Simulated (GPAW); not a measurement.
# Cubic boron arsenide: how far a bootstrap exchange-correlation kernel raises the dielectric function above the RPA

## What is wanted

Cubic boron arsenide (zinc-blende structure) attracts device groups because it conducts heat very well. An optical layer made of it also needs a refractive index. The random-phase approximation (RPA) gives the dielectric function without the attraction between the excited electron and its hole, and so, on bands with a realistic gap, tends to put it too low. A kernel −α/q² is the cheapest correction. The memo finds how much it adds at zero frequency and at one photon energy below the direct absorption edge.

"Zero frequency" refers to the electrons alone, with the nuclei held still. The bonds are so nearly nonpolar that the lattice adds little.

## The model

In Hartree atomic units, the response without the long-range Coulomb term obeys a matrix equation in the reciprocal-lattice vectors G:

χ̄ = χ₀ + χ₀(v̄ + f_xc)χ̄

Here χ₀ is the response of independent particles and v̄ is the Coulomb interaction without its G = 0 term. The macroscopic dielectric function is

ε = 1 − v₀χ̄₀₀, with v₀ = 4π/q²

Multiplying the matrix equation by χ₀⁻¹ from the left and χ̄⁻¹ from the right gives

χ̄⁻¹ = χ₀⁻¹ − v̄ − f_xc = χ̄_RPA⁻¹ − f_xc

and therefore

χ̄ = χ̄_RPA + χ̄_RPA f_xc χ̄

**First approximation: the kernel acts on the head (G = G′ = 0) alone.** Only one term of the double sum over G and G′ then survives:

χ̄₀₀ = χ̄_RPA,₀₀ − (α/q²) χ̄_RPA,₀₀ χ̄₀₀

Dividing by both heads gives

1/χ̄₀₀ = 1/χ̄_RPA,₀₀ + α/q²

Since χ̄₀₀ = −q²(ε − 1)/4π, and likewise for the RPA, the factors q² cancel:

1/(ε − 1) = 1/(ε_RPA − 1) − α/4π

ε − 1 = (ε_RPA − 1) / [1 − (α/4π)(ε_RPA − 1)]

For α = 0 the RPA returns. The local fields inside ε_RPA are kept in full.

**Second approximation: α is a static constant set by the bootstrap condition**, f_xc = ε⁻¹(0)/χ₀(0). With χ₀(0) = −q²(ε₀ − 1)/4π, where ε₀ is the static independent-particle constant,

α/4π = 1/[ε(0)(ε₀ − 1)]

Write x = ε_RPA(0) − 1 and x₀ = ε₀ − 1. Inserting α and clearing the fractions leaves

x₀ε² − (x + x₀ + xx₀)ε + x = 0

The product of the roots is x/x₀, which is below one when local fields reduce the response. The smaller root is then a static constant below one, so the larger root is the physical one. If ε₀ is replaced by ε_RPA, the equation shortens to

(ε − 1)² = ε(ε_RPA − 1)

| quantity | symbol | value | unit | origin |
| --- | --- | --- | --- | --- |
| origin of the cell | cell | measured (diffraction) | – | structure |
| k-point mesh of the calculation | k | 18×18×18 | – | setting of the run |
| cutoff for local fields | E_LF | 60 | eV | setting of the run |
| Lorentzian broadening of the spectrum | η | 0.1 | eV | setting of the run |
| least direct gap on the mesh, scissors shift included | E_g^dir | 4.271 | eV | computed [1] |
| scissors shift in both calculations | Δ | 1 | eV | chosen condition |
| static RPA dielectric constant with local fields | ε_RPA(0) | 8.233 | – | computed [2] |
| photon energy below the edge | E_b | 2.978 | eV | chosen condition |
| RPA ε₁ there | ε_RPA(E_b) | 10.21 | – | computed [2] |
| static constant without local fields (independent particles) | ε_IP(0) | 8.730 | – | computed [2] |

[1] Computed: GPAW 26.7.0, DFT, LDA, plane-wave PAW (GPAW data sets), scalar-relativistic, bands on a dense mesh at fixed density.

[2] Computed: GPAW 26.7.0, DFT, LDA, plane-wave PAW (GPAW data sets), scalar-relativistic, linear-response TDDFT, optical limit.

The 1 eV scissors shift is a chosen value. A larger shift would lower both static constants, because each transition responds less when its energy is raised.

## Working at zero frequency

The two susceptibilities are

x = 8.233 − 1 = 7.233

x₀ = 8.730 − 1 = 7.730

The short form gives

ε⁽¹⁾(0) = 1 + x/2 + √(x²/4 + x) = 1 + 7.233/2 + √20.31 = 1 + 7.233/2 + 4.507 = 9.123

With ε₀ kept, the linear coefficient is

b = x + x₀ + xx₀ = 7.233 + 7.730 + 7.233 × 7.730 = 70.87

and the larger root is

ε(0) = [b + √(b² − 4xx₀)]/(2x₀)

ε(0) = [70.87 + √(70.87² − 223.6)]/(2 × 7.730) = (70.87 + 69.27)/(2 × 7.730) = 9.065

The rise over the RPA is

δε = 9.065 − 8.233 = 0.832

or about a tenth of the RPA value. Subtracting x from ε − 1 shows where this size comes from:

δε = x²/(ε(0)x₀ − x)

For strong screening this tends to x/x₀, a little below one. The bootstrap condition therefore gives nearly the same rise in any strongly screening semiconductor, and the result says little about the electron-hole attraction particular to boron arsenide.

## Working below the edge

The strength of the kernel is

α = 4π/(ε(0)x₀) = 4π/(9.065 × 7.730) = 0.179

At 2.978 eV, with the small imaginary part neglected,

ε(E_b) = 1 + (10.21 − 1)/[1 − 0.179 × (10.21 − 1)/4π] = 1 + (10.21 − 1)/0.8688 = 11.60

n(E_b) = √11.60 = 3.406

The rise here is 11.60 − 10.21 = 1.39. It exceeds the static rise because the correction grows faster than the square of ε_RPA − 1.

A bound exciton would appear where the denominator vanishes:

ε_c = 1 + 4π/α = 1 + 4π/0.179 = 71.2

This is about seven times the RPA value at 2.978 eV. At a three-dimensional band edge ε_RPA stays finite, so a kernel this weak is not expected to bind an exciton there.

| step | symbol | value | unit |
| --- | --- | --- | --- |
| static RPA susceptibility | x | 7.233 | – |
| independent-particle susceptibility | x_0 | 7.730 | – |
| static constant, bootstrap with ε₀ ≈ ε_RPA | ε^(1)(0) | 9.123 | – |
| linear coefficient of the quadratic | b | 70.87 | – |
| static constant, bootstrap with ε₀ kept | ε(0) | 9.065 | – |
| strength of the kernel | α | 0.179 | – |
| rise over the RPA | δε | 0.832 | – |
| ε₁ at the chosen energy with the kernel | ε(E_b) | 11.60 | – |
| refractive index there | n(E_b) | 3.406 | – |
| RPA ε₁ needed for a bound exciton | ε_c | 71.2 | – |

| quantity | estimate | reference | unit | estimate less reference |
| --- | --- | --- | --- | --- |
| static constant, against the full matrix solution with the kernel on all reciprocal-lattice vectors | 9.065 | 9.072 (a) | – | −0.0070 (−0.1 %) |
| static constant with ε₀ ≈ ε_RPA, same reference | 9.123 | 9.072 (a) | – | +0.051 (+0.6 %) |
| rise over the RPA | 0.832 | 0.839 (a) | – | −0.0070 (−0.8 %) |
| ε₁ below the edge | 11.60 | 11.62 (a) | – | −0.020 (−0.2 %) |

(a) Full calculation, as in [2].

## The answer and its doubt

The kernel raises the dielectric function by about 0.83 at zero frequency and about 1.4 at 2.978 eV.

The reference is a computed solution with the same kind of kernel, on the same LDA bands with the same scissors shift. It tests the reduction to the head, and leaves open whether the kernel describes the real crystal. The rise is the fairer test, since most of ε(0) was already in the RPA input; it comes out 0.8 % low.

The sign and size of that miss can be argued. On the finite G vectors the attractive kernel weakens the local fields, which raises ε. If it falls off there as −α/|G|², it cancels a fraction α/4π of the Coulomb term, between one and two per cent. Local fields lower the static constant by 8.730 − 8.233 = 0.497, and one to two per cent of that matches the missing 0.007.

The short form errs the other way, for a reason the derivation shows: x in place of x₀ makes α too large. Its rise is 9.123 − 8.233 = 0.890, so the choice of denominator matters more than the neglected finite-G kernel.

For a design value, the refractive index should be measured on a good crystal in its transparent range. On the computed side, quasiparticle energies would replace the chosen shift, and the Bethe–Salpeter equation would replace the kernel.

## Where the formula holds

- **Photon energy:** The real form holds below the direct edge, away from its broadened onset. Above it, the same formula needs the complex ε_RPA. The band calculation, with the scissors shift included, puts the indirect gap at roughly 2.1 eV, well below the direct one, so 2.978 eV lies above it; the real crystal absorbs weakly there with the help of phonons, which this model leaves out.
- **Temperature:** The inputs serve while thermal shifts of the bands are small beside the direct gap. Beyond that, bands and phonon-assisted absorption must be taken at the working temperature.
- **Size:** The crystal must be thick enough to have bulk bands and bulk screening. In films of a few atomic layers, confinement and the Coulomb interaction of a sheet take over.
- **Doping:** The material must be undoped, or so lightly doped that free carriers add little at the photon energy used. At zero frequency free carriers make ε(0) and x₀ diverge, the bootstrap α goes to zero, and metallic screening takes over.
- **Coupling:** (α/4π)(ε_RPA − 1) must stay well below one. Near one, a single static α gives at most a crude bound state and no exciton series; the Bethe–Salpeter equation is then needed.

Wall times in the study that this comes from, which may hold more runs than are used here (GPAW, LDA, BAs, 2 atoms, cutoff 450 eV), on shared hosts:

| run | k-mesh | local-field cutoff | hardware | runs | wall time |
| --- | --- | --- | --- | --- | --- |
| SCF | 8×8×8 | – | 1 thread of Intel Xeon at 2.80GHz (Skylake/Cascade Lake) | 1 | 10 s |
| states at fixed density | 16×16×16 | – | 1 thread of Intel Xeon at 2.80GHz (Skylake/Cascade Lake) | 1 | 71 s |
| states at fixed density | 18×18×18 | – | 1 thread of Arm Neoverse V1 | 1 | 56 s |
| dielectric function | 18×18×18 | 60 eV | 1 thread of Arm Neoverse V1 | 2 | 8.1 s each |

Each time is that of one step. Some steps read the files of earlier runs, which need not all be listed here.

[Starting structures of one or more of these runs were taken from the Crystallography Open Database.]
